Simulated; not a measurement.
## MgIn2S4 (Fd-3m): a band-gap study from PBEsol to G0W0 at the band limit

The study climbs from cheap functionals to G0W0 on MgIn2S4 (Fd-3m) and then asks what each convergence step is worth.

Main program and level: unnamed code; density functionals, hybrids, G0W0, plane waves, PAW.

## 1. Starting point

Symmetry: Fd-3m, No. 227, cubic system. Conventional cell: a = 10.687 Å, b = 10.687 Å, c = 10.687 Å, α = 90.00°, β = 90.00°, γ = 90.00°. Nearest to Mg lie 4 S at 2.48 Å. Nearest to In lie 6 S at 2.58 Å. Nearest to S lie 1 Mg at 2.48 Å and 3 In at 2.58 Å. Farther neighbours and most contacts between anions are not listed.

The cell and positions come from the Crystallography Open Database and are kept as given unless a step says otherwise. The default PAW set here is soft_2. Its files were made with PBE.

## 2. PBEsol bands

Levels along a band path, at the cheap level, show where the edges lie and whether the meshes to come will hold them.

This step: DFT, PBEsol, plane waves, PAW.

The input, input.yaml:

```yaml
crystal:
  lattice:
    - [0.0, 5.3435, 5.3435]
    - [5.3435, 0.0, 5.3435]
    - [5.3435, 5.3435, 0.0]
  atoms:
    - { symbol: Mg, position: [0.0, 0.0, 0.0] }
    - { symbol: Mg, position: [0.25, 0.25, 0.25] }
    - { symbol: In, position: [0.625, 0.625, 0.625] }
    - { symbol: In, position: [0.125, 0.625, 0.625] }
    - { symbol: In, position: [0.625, 0.625, 0.125] }
    - { symbol: In, position: [0.625, 0.125, 0.625] }
    - { symbol: S, position: [0.384, 0.384, 0.384] }
    - { symbol: S, position: [0.402, 0.866, 0.866] }
    - { symbol: S, position: [0.384, 0.384, 0.848] }
    - { symbol: S, position: [0.866, 0.402, 0.866] }
    - { symbol: S, position: [0.848, 0.384, 0.384] }
    - { symbol: S, position: [0.866, 0.866, 0.866] }
    - { symbol: S, position: [0.384, 0.848, 0.384] }
    - { symbol: S, position: [0.866, 0.866, 0.402] }
kpoints:
  mp_grid: { grid: [4, 4, 4] }
  band_path:
    path:
      - [[0.0, 0.0, 0.0], [0.5, 0.0, 0.5], [0.625, 0.25, 0.625]]
      - [[0.375, 0.375, 0.75], [0.0, 0.0, 0.0], [0.5, 0.5, 0.5], [0.5, 0.25, 0.75], [0.5, 0.0, 0.5]]
    npoints: 10
hamiltonian:
  xc: pbesol
scf:
  occupations: { method: fermi_dirac, width: 0.02 }
  n_extra_bands: 8
output:
  eigenvalues: true
  write_density: true
  write_potential: true
  elf: true
  volumetric_format: npy
```

Started as:

```
$ dft run input.yaml --threads 3 --pin off --max-ram 64512MiB --backend cuda --events-out ev --progress --plain --runs-dir out --devices 1 --max-vram 24GiB  # rebuilt from the run's record
```

Numbers of over 12 decimals in the logs are rounded to 6 here.

The program printed:

```text
scf.n_extra_bands = 8 over 60 filled bands (N_el = 120.0): the run solves 68 bands
GPUs: using 1 of 1 available (devices: 1).
Engine: dft, x86_64-unknown-linux-gnu
Pseudopotentials: kind: paw
Pseudopotential: Mg, paw, valence charge 10, recommended cutoff 420 eV (normal), Mg.paw
Pseudopotential: In, paw, valence charge 13, recommended cutoff 420 eV (normal), In.paw
Pseudopotential: S, paw, valence charge 6, recommended cutoff 420 eV (normal), S.paw
Functional definition: PBEsol
  exchange = pbesol_x
  correlation = pbesol_c
device memory: the entry about to start is reckoned to put 5.9 GiB on a device that reports 65.3 GiB free (of which the cap on the GPU budget leaves the run 24.0 GiB)
GPU FFT provider: cuFFT
GPU libraries: cuBLAS 13.8.2, cuFFT 12.4.0, cuSOLVER 12.3.4
Crystal: 14 atoms, lattice volume = 305.146 Å³
Basis set: ecut = 420 eV, 5961 PW (Γ)
Bands: 68, of which v1, the nominal top of the filled ones, is band 60 counted from 1 (59 counted from 0)
Symmetry: 48 space group operations
Space group: Fd-3m (ITA 227), of the structure as read, at distance tolerance 6.7e-5 Å
k-points: 8 of 64
Non-local potential: Mg, projectors of the file, l = 0: 3, l = 1: 2, l = 2: 1
Non-local potential: In, projectors of the file, l = 0: 2, l = 1: 2, l = 2: 2, l = 3: 2
Non-local potential: S, projectors of the file, l = 0: 2, l = 1: 2, l = 2: 2
PAW form: soft (Blöchl's): semilocal exchange-correlation on the pseudo side does not see the compensation charge
PAW frozen core: Mg, regenerated for the run's functional, and the local potential with it (the file was generated under x = pbe(κ = 0.804, μ = 0.219515), c = pbe(β = 0.066725))
PAW frozen core: In, regenerated for the run's functional, and the local potential with it (the file was generated under x = pbe(κ = 0.804, μ = 0.219515), c = pbe(β = 0.066725))
PAW frozen core: S, regenerated for the run's functional, and the local potential with it (the file was generated under x = pbe(κ = 0.804, μ = 0.219515), c = pbe(β = 0.066725))
PAW one-centre angular grid: Mg, 110 points (default); XC on 64 Gauss nodes
PAW one-centre angular grid: In, 590 points (default); XC on 64 Gauss nodes
PAW one-centre angular grid: S, 110 points (default); XC on 64 Gauss nodes
Initial density: superposition of atomic densities (neutral atoms: chi_scale 0, normalization atom), corrected by the library's trained network
Initial wavefunctions: pseudopotential atomic-orbital guess
GPU buffer pool allocated for 157464 grid points (all kernels)
GPU transforms: local potential and band sums: pruned to the plane-wave sphere, on 50×54×54
Functional: x = pbesol(κ = 0.804, μ = 0.123457), c = pbesol(β = 0.046)
SCF iter   1: F=—  HF=-33016.681208 eV  |F-HF|=—  |Δ(HF+E_count)|=         —  Δρ=4.98e-3  dr2=1.01e-1  ethr=1.77e-3  ⟨swp⟩=9.4  Hψ=2473  notcnv=0
preconditioner: auto → Resta (q_TF=auto, 2.335 Å⁻¹)  ε∞=4.2  [insulator: Δε(μ)=1.777 eV  Ē_g=12.047 eV  σ=0.020 eV  W_gap=1.00  n_scr=58 (ndim 8)  ℏωp=21.7 eV  f_vac=0.027  D(μ)=0.00/eV (n_scr^D=0)  ε∞_Penn≈4.2]
SCF iter   2: F=—  HF=-33016.653348 eV  |F-HF|=—  |Δ(HF+E_count)|=   2.79e-2  Δρ=2.06e-3  dr2=1.71e-2  ethr=8.45e-5  ⟨swp⟩=2.1  Hψ=861  notcnv=0  defer=32
SCF iter   3: F=—  HF=-33016.649154 eV  |F-HF|=—  |Δ(HF+E_count)|=   4.19e-3  Δρ=4.21e-4  dr2=4.71e-4  ethr=1.43e-5  ⟨swp⟩=2.4  Hψ=858  notcnv=0  defer=32
SCF iter   4: F=—  HF=-33016.649417 eV  |F-HF|=—  |Δ(HF+E_count)|=   2.64e-4  Δρ=8.67e-5  dr2=4.45e-5  ethr=3.93e-7  ⟨swp⟩=2.8  Hψ=919  notcnv=0  defer=32
SCF iter   5: F=—  HF=-33016.649611 eV  |F-HF|=—  |Δ(HF+E_count)|=   1.94e-4  Δρ=2.94e-5  dr2=3.49e-6  ethr=3.71e-8  ⟨swp⟩=2.4  Hψ=912  notcnv=0  defer=32
SCF iter   6: F=—  HF=-33016.649615 eV  |F-HF|=—  |Δ(HF+E_count)|=   4.18e-6  Δρ=6.58e-6  dr2=1.98e-7  ethr=2.91e-9  ⟨swp⟩=2.0  Hψ=768  notcnv=0  defer=32
SCF iter   7: F=-33016.649615 eV  HF=-33016.649615 eV  |F-HF|=1.75e-8  |Δ(HF+E_count)|=   2.16e-7  Δρ=1.90e-6  dr2=1.79e-8  ethr=8.33e-11  ⟨swp⟩=8.6  Hψ=1576  notcnv=0
SCF 1 converged in 7 iterations: F = -33016.649615 eV  dr2 = 1.79e-8
[...]
device memory: the entry about to start is reckoned to put 11.5 GiB on a device that reports 65.3 GiB free (of which the cap on the GPU budget leaves the run 24.0 GiB)
NSCF: frozen V_eff on 62 k-points, pencils in batches of 32, up to order 300
SCF converged after 7 iterations
Free energy (F): -33016.649615 eV
Harris-Foulkes:  -33016.649615 eV  (|F-HF|=1.75e-8)
Internal energy: -33016.649615 eV  (E = F + TS)
E sigma→0 (E₀):  -33016.649615 eV
Fermi energy:    7.050355 eV
--- Per-component energies (eV) ---
  E_band       = -890.207793
  E_kinetic    = 1992.409635
  E_local      = -9800.231872  (includes V_loc(G=0)·N_el)
  E_nonlocal   = 1903.608919
  E_hartree    = 3757.672238
  E_xc         = -1680.740038
  E_vxc        = -1174.597923  (∫ρ·V_xc dr)
  E_paw        = -21586.941412  (= ΣΔE_a)
  E_vpaw       = -1326.741962  (= ΣTr[D̂ρ^β])
  E_aug_tail   = 0.000110  (compensation charges beyond the density's cutoff)
  E_ewald      = -7603.984125
  E_core_change = 1.556929  (= ΣΔE_core)
  E_smearing   = -0.000000  (= −TS)
  E_closure    = -0.000000  (closes the sum)
  Σ components = -33016.649615   (vs F -33016.649615, Δ=0.00e0)
--- Band table (eV; the first three rows and the last of 8) ---
  k-point 0: bands = [... 56 lower, 5.9242, 6.1260, 6.1260, 6.1260, 7.9649, 7.9649, 7.9649, 8.1522, ... 4 higher]
  k-point 1: bands = [... 56 lower, 5.7188, 5.9500, 6.0437, 6.0437, 8.4719, 8.5263, 8.5263, 9.0659, ... 4 higher]
  k-point 2: bands = [... 56 lower, 5.6782, 5.7563, 6.0492, 6.0492, 9.2521, 9.2521, 9.3926, 9.4574, ... 4 higher]
  k-point 7: bands = [... 56 lower, 5.4264, 5.4264, 5.8308, 5.8308, 9.7825, 9.7825, 9.8408, 9.8408, ... 4 higher]
```

The job ended after 4.7 s (1 × NVIDIA H100 80GB HBM3 (shared by 3 runs) with 3 threads of AMD EPYC 7R13 (Zen 3), shared host; peak memory 1.1 GiB).

This step gave:

* filled bands: 60
* gap: 1.839 eV
* valence top at: Γ
* conduction bottom at: Γ
* least direct gap: 1.839 eV

The gap is direct, at Γ.

The electronic bands at the labelled points (eV, zero at the top of the highest nominally filled band):

```csv
point,band 57,band 58,band 59,band 60,band 61,band 62,band 63,band 64
Γ,-0.20,0.00,0.00,0.00,1.84,1.84,1.84,2.03
halfway,-0.37,-0.37,-0.17,-0.05,2.37,2.72,2.72,3.21
X,-0.42,-0.42,-0.13,-0.13,3.46,3.46,3.72,3.72
halfway,-0.52,-0.46,-0.22,-0.11,3.48,3.52,3.71,3.72
U,-0.78,-0.53,-0.40,-0.07,3.45,3.62,3.68,3.74
jump to K,-0.78,-0.53,-0.40,-0.07,3.45,3.62,3.68,3.74
halfway,-0.44,-0.39,-0.24,-0.08,2.61,2.63,2.65,3.25
Γ,-0.20,0.00,0.00,0.00,1.84,1.84,1.84,2.03
halfway,-0.41,-0.18,-0.08,-0.08,2.35,2.40,2.40,2.94
L,-0.45,-0.37,-0.08,-0.08,3.13,3.13,3.27,3.33
halfway,-0.62,-0.53,-0.31,-0.12,3.30,3.39,3.49,3.62
W,-0.70,-0.70,-0.30,-0.30,3.66,3.66,3.71,3.71
halfway,-0.56,-0.56,-0.20,-0.20,3.55,3.55,3.72,3.72
X,-0.42,-0.42,-0.13,-0.13,3.46,3.46,3.72,3.72
```

ELF in the ac plane at fractional y = 0.384, with atoms of S within 0.2 Å of it. It is the smooth field of the valence electrons, not physical close to the nuclei.

Ten even steps from '0' (0.02) to '9' (0.88), each cell a mean:
```
300489999851026998897
620379867984015884379
851169821697213895038
962138951498411598548
973115897799621269989
863111478998521125889
641111135776311111356
210112111232111221112
000145542110013564200
000368986310026898741
100489999841137999985
510489845883127974698
841279820596215871179
961149972498413795269
971015998899511489889
971001599998521158999
851000147886411113678
421000012443111111134
000111111000001332100
000257764100014676520
000489998510026899863
```
Columns run along a (7.6 Å), rows up along c (7.6 Å). Atoms in or near the plane, at fractional coordinates: S at (0.38, 0.38), S at (0.38, 0.85), S at (0.87, 0.87), S at (0.85, 0.38).

Electrostatic potential energy in the ac plane at fractional y = 0.384, with atoms of S within 0.2 Å of it. With pseudopotentials it is smooth inside the atoms' cores, unlike the true potential.

Ten even steps from '0' (-30 eV) to '9' (11 eV), each cell a mean:
```
999997436899999731269
999996100489999710016
899997111059999840102
799998401028999972001
799999730027999997413
899999986468999999877
999999999889999999999
999999999999999999999
999999999999999999999
999998778999999878999
999997324799998622589
999996000279998400048
999997112048999601106
898888501027999830103
888778851037999974114
887667887678999998767
998766789999999999999
998876789999999999999
999887889999999999999
999998899999999999999
999998889999999877899
```
Columns run along a (7.6 Å; values clipped at the 3rd and 97th percentile), rows up along c (7.6 Å). Atoms in or near the plane, at fractional coordinates: S at (0.38, 0.38), S at (0.38, 0.85), S at (0.87, 0.87), S at (0.85, 0.38).

## 3. PBEsol+SOC

The many-body steps leave out spin-orbit coupling, so its effect is taken from a two-component run, with twice the bands.

This step: DFT, PBEsol with spin-orbit coupling, plane waves, PAW.

input.yaml, the sections that differ from step 2:

```yaml
kpoints:
  mp_grid: { grid: [4, 4, 4] }
  band_path:
    path:
      - [0.0, 0.0, 0.0]
      - [0.5, 0.0, 0.5]
      - [0.625, 0.25, 0.625]
      - [0.375, 0.375, 0.75]
      - [0.5, 0.5, 0.5]
      - [0.5, 0.25, 0.75]
    npoints: 1
scf:
  occupations: { method: fixed }
  n_extra_bands: 16
magnetization:
  noncollinear: true
  spin_orbit: true
output:
  eigenvalues: true
# crystal, hamiltonian: as in step 2
```

The program printed:

```text
[...]
GPUs: using 1 of 1 available (devices: 1).
[...]
non-collinear run that drives no moment, with spin-orbit: no starting moment large enough to seed its density (crystal.atoms[].spin), no starting occupations that ask for one, no magnetisation constraint and no magnetic field, so the semilocal B_xc is pinned to zero
[...]
GPU FFT provider: cuFFT
[...]
k-point 0: bands = [... 116 lower, 6.1387, 6.1387, 6.1387, 6.1387, 7.9589, 7.9589, 7.9698, 7.9698, ... 12 higher]
  k-point 1: bands = [... 116 lower, 6.0259, 6.0259, 6.0622, 6.0622, 8.4719, 8.4719, 8.5239, 8.5239, ... 12 higher]
  k-point 2: bands = [... 116 lower, 6.0296, 6.0296, 6.0689, 6.0689, 9.2494, 9.2494, 9.2584, 9.2584, ... 12 higher]
  k-point 7: bands = [... 116 lower, 5.8303, 5.8303, 5.8315, 5.8315, 9.7773, 9.7773, 9.7879, 9.7879, ... 12 higher]
[key lines of the parts left out:]
SCF converged after 8 iterations
Magnetization: |M| = 0.0000 μB,  M = (+0.0000, +0.0000, +0.0000) μB
Free energy (F): -33024.265384 eV
Fermi energy:    6.138655 eV
```

Run time: 5.7 s. Hardware: 1 × NVIDIA H100 80GB HBM3 (shared by 3 runs) with 3 threads; peak memory 1.2 GiB; 9.3 s of CPU time.

This step gave:

```
gap                  : 1.820 eV
valence top at       : Γ
conduction bottom at : Γ
least direct gap     : 1.820 eV
```

The gap stands −0.02 eV against PBEsol.

## 4. HSE06

The screened hybrid is the usual rung above semilocal functionals: a quarter of exact exchange, cut off beyond a few ångström.

This step: DFT, HSE06, plane waves, PAW.

Edit input.yaml of step 3 so:

```diff
@@ -21,3 +21,3 @@
 kpoints:
-  mp_grid: { grid: [4, 4, 4] }
+  mp_grid: { grid: [2, 2, 2] }
   band_path:
@@ -32,9 +32,6 @@
 hamiltonian:
-  xc: pbesol
+  xc: hse06
 scf:
   occupations: { method: fixed }
-  n_extra_bands: 16
-magnetization:
-  noncollinear: true
-  spin_orbit: true
+  n_extra_bands: 8
 output:
```

The program printed:

```text
[...]
GPUs: using 1 of 1 available (devices: 1).
[...]
davidson cushion auto → on  (no smearing: the cushion is to keep the highest requested band from converging to the state above it; pin scf.eigensolver.cushion to override)
[...]
GPU FFT provider: cuFFT
GPU libraries: cuBLAS 13.8.2, cuFFT 12.4.0, cuSOLVER 12.3.4
Crystal: 14 atoms, lattice volume = 305.146 Å³
Basis set: ecut = 420 eV, 5961 PW (Γ)
[...]
Free energy (F): -33488.080682 eV
Frozen-core exchange: fock
[...]
Internal energy: -33488.080682 eV  (E = F + TS)
E sigma→0 (E₀):  -33488.080682 eV
Fermi energy:    5.581498 eV
[...]
--- Band table (eV) ---
  k-point 0: bands = [... 56 lower, 5.3630, 5.5815, 5.5815, 5.5815, 8.4750, 8.4750, 8.4750, 8.7870, ... 4 higher]
  k-point 1: bands = [... 56 lower, 5.0998, 5.1954, 5.5050, 5.5050, 9.8442, 9.8442, 9.9987, 10.0627, ... 4 higher]
  k-point 2: bands = [... 56 lower, 5.1237, 5.1237, 5.4481, 5.4481, 10.2092, 10.2092, 10.4542, 10.4542, ... 4 higher]
```

Elapsed: 24 s, on 1 × NVIDIA H100 80GB HBM3 (shared by 3 runs) with 3 threads; peak memory 1.4 GiB; 41 s of CPU time.

Numbers from this step:

```
gap                  : 2.894 eV
valence top at       : Γ
conduction bottom at : Γ
least direct gap     : 2.894 eV
```

The gap stands +1.05 eV against PBEsol.

## 5. G0W0, 2×2×2 mesh, 910 empty bands, screening to 120 eV, hard PAW files

G0W0 replaces the xc potential by the self-energy, built once from these orbitals. Only a window of levels is corrected, while the sums run over the empty bands that the input names. This step takes hard PAW files.

This step: G0W0 on PBEsol, plane waves, PAW.

Edit input.yaml of step 4 so:

```diff
@@ -22,17 +22,12 @@
   mp_grid: { grid: [2, 2, 2] }
-  band_path:
-    path:
-      - [0.0, 0.0, 0.0]
-      - [0.5, 0.0, 0.5]
-      - [0.625, 0.25, 0.625]
-      - [0.375, 0.375, 0.75]
-      - [0.5, 0.5, 0.5]
-      - [0.5, 0.25, 0.75]
-    npoints: 1
 hamiltonian:
-  xc: hse06
+  xc: pbesol
+  pseudopotentials: { kind: paw, source: dft }
 scf:
   occupations: { method: fixed }
-  n_extra_bands: 8
-output:
-  eigenvalues: true
+gw:
+  n_empty_bands: 910
+  ecut_chi: 120
+  qp_bands: [v2, c2]
+  qp_kpoints: band_edges
+  screening: { model: contour_deformation }
```

The program printed:

```text
GPUs: using 1 of 1 available (devices: 1).
[...]
GPU FFT provider: cuFFT
GPU libraries: cuBLAS 13.8.2, cuFFT 12.4.0, cuSOLVER 12.3.4
Crystal: 14 atoms, lattice volume = 305.146 Å³
Basis set: ecut = 710 eV, 13323 PW (Γ)
Bands: 92, of which v1, the nominal top of the filled ones, is band 76 counted from 1 (75 counted from 0)
Symmetry: 48 space group operations
[...]
k-points: 3 of 8
[...]
1    77      9.9545    -9.6098    -4.0281   -14.1104  0.7813    10.4300    10.4270  root
     1    78      9.9545    -9.6098    -4.0281   -14.1104  0.7813    10.4300    10.4270  root
     2    75      6.7076   -18.6960     2.1711   -15.8975  0.7500     6.0734     6.0802  root
     2    76      6.7076   -18.6960     2.1711   -15.8975  0.7500     6.0734     6.0802  root
     2    77     10.2861    -9.9262    -4.1302   -14.5486  0.7786    10.7813    10.7783  root
     2    78     10.2861    -9.9262    -4.1302   -14.5486  0.7786    10.7813    10.7783  root
[key lines of the parts left out:]
SCF converged after 9 iterations
Free energy (F): -46493.353962 eV
Fermi energy:    6.841746 eV
```

The job ended after 18 s (1 × NVIDIA H100 80GB HBM3 (shared by 3 runs) with 3 threads; peak memory 2.6 GiB; 28 s of CPU time).

This step gave:

```
bands summed                                 : 986
RPA ε∞ on this mesh (eigenvalues)            : 7.491, 7.491, 7.491
plane waves in the screening matrix          : 941
G0W0 gap on the mesh                         : 2.785 eV
k of the valence top                         : 0, 0, 0
k of the conduction bottom                   : 0, 0, 0
starting gap on the mesh                     : 1.821 eV
least direct G0W0 gap on the computed points : 2.785 eV
```

The gap on the mesh goes from 1.82 eV to 2.78 eV, a correction of +0.96 eV. Between the two edge states, bare exchange in place of the xc potential would open the gap by 6.81 eV, and correlation takes back 5.85 eV.

## 6. G0W0, 2×2×2 mesh, 1959 empty bands, screening to 200 eV, hard PAW files

Bands and screening cutoff are moved together, since each hides the error of the other.

Edit input.yaml of step 5 so:

```diff
@@ -28,4 +28,4 @@
 gw:
-  n_empty_bands: 910
-  ecut_chi: 120
+  n_empty_bands: 1959
+  ecut_chi: 200
   qp_bands: [v2, c2]
```

The program printed:

```text
GPUs: using 1 of 1 available (devices: 1).
[...]
GPU FFT provider: cuFFT
GPU libraries: cuBLAS 13.8.2, cuFFT 12.4.0, cuSOLVER 12.3.4
Crystal: 14 atoms, lattice volume = 305.146 Å³
Basis set: ecut = 710 eV, 13323 PW (Γ)
Bands: 92, of which v1, the nominal top of the filled ones, is band 76 counted from 1 (75 counted from 0)
Symmetry: 48 space group operations
[...]
k-points: 3 of 8
[...]
1    77      9.9545    -9.6098    -4.1771   -14.1104  0.7804    10.2794    10.2780  root
     1    78      9.9545    -9.6098    -4.1771   -14.1104  0.7804    10.2794    10.2780  root
     2    75      6.7076   -18.6960     2.0000   -15.8975  0.7488     5.8977     5.9092  root
     2    76      6.7076   -18.6960     2.0000   -15.8975  0.7488     5.8977     5.9092  root
     2    77     10.2861    -9.9262    -4.2882   -14.5486  0.7776    10.6215    10.6202  root
     2    78     10.2861    -9.9262    -4.2882   -14.5486  0.7776    10.6215    10.6202  root
[key lines of the parts left out:]
SCF converged after 9 iterations
Free energy (F): -46493.353962 eV
Fermi energy:    6.841746 eV
```

Wall time 34 s (1 × NVIDIA H100 80GB HBM3 (shared by 3 runs) with 3 threads); peak memory 4.6 GiB.

Numbers from this step:

| Item | Value |
| --- | --- |
| bands summed | 2035 |
| RPA ε∞ on this mesh (eigenvalues) | 7.488, 7.488, 7.488 |
| plane waves in the screening matrix | 1917 |
| G0W0 gap on the mesh | 2.846 eV |
| k of the valence top | 0, 0, 0 |
| k of the conduction bottom | 0, 0, 0 |
| starting gap on the mesh | 1.821 eV |
| least direct G0W0 gap on the computed points | 2.846 eV |

Against the run with 2×2×2 mesh, 910 empty bands, screening to 120 eV, hard PAW files, the gap moves by +0.06 eV.

[end of part 1 of 2]

[Paths, hosts, dates, memory and timing lines, banners, echoed tables and standing remarks are left out of the program output.]

[Logs are printed without paths, hosts, clocks, repeated set-up lines and the standing remarks that a program may print on its own settings, such as how far it seeks lower states.]

[Runs of the session that timed out or met a known fault of the program may be left out.]

[Cells called generated may have been cut or substituted from an entry of the Crystallography Open Database or the Materials Project.]

[Hosts, paths, dates, database ids (printed as entryN), source tags and the programs' standing remarks are cut or masked in the printed files.]
